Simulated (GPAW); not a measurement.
An input for GPAW 26.7.0 (HfSeS (P3m1)):

```python
import json
import numpy as np
from gpaw.mpi import world
from gpaw import GPAW

calc = GPAW('gs.gpw').fixed_density(kpts={'size': (6, 6, 4), 'gamma': True},
    nbands=95,
    convergence={'bands': 82},
    txt='nscf.txt')
calc.write('full.gpw', mode='all')
res = {}
kpts = calc.get_ibz_k_points()
res['kpts'] = kpts
res['eigenvalues'] = [calc.get_eigenvalues(kpt=k) for k in range(len(kpts))]
res['n_electrons'] = calc.get_number_of_electrons()

if world.rank == 0:
    with open('result.json', 'w') as f:
        json.dump(res, f, default=lambda x: x.tolist())
```

```sh
mpirun -n 4 gpaw python run.py
```

The stored states that it reads are on a 6×6×4 mesh. Symmetry: P3m1, No. 156, trigonal system. Conventional cell: a = 3.702 Å, b = 3.702 Å, c = 6.283 Å, α = 90.00°, β = 90.00°, γ = 120.00°. Nearest to Hf lie 3 S at 2.54 Å and 3 Se at 2.67 Å. Nearest to Se lie 3 Hf at 2.67 Å. Nearest to S lie 3 Hf at 2.54 Å. Farther neighbours and most contacts between anions are not listed.

Question: How long will it take on 4 MPI ranks of Arm Neoverse V2, shared host, and how much memory?

It took 16 s; on shared hardware allow 8.1 s to 33 s. Peak host memory was 0.78 GiB.

[Paths, hosts, dates, memory and timing lines, banners, echoed tables and standing remarks are left out of the program output.]

[Logs are printed without paths, hosts, clocks, repeated set-up lines and the standing remarks that a program may print on its own settings, such as how far it seeks lower states.]

[Runs of the session that timed out or met a known fault of the program may be left out.]

[Hosts, paths, dates, database ids (printed as entryN), source tags and the programs' standing remarks are cut or masked in the printed files.]
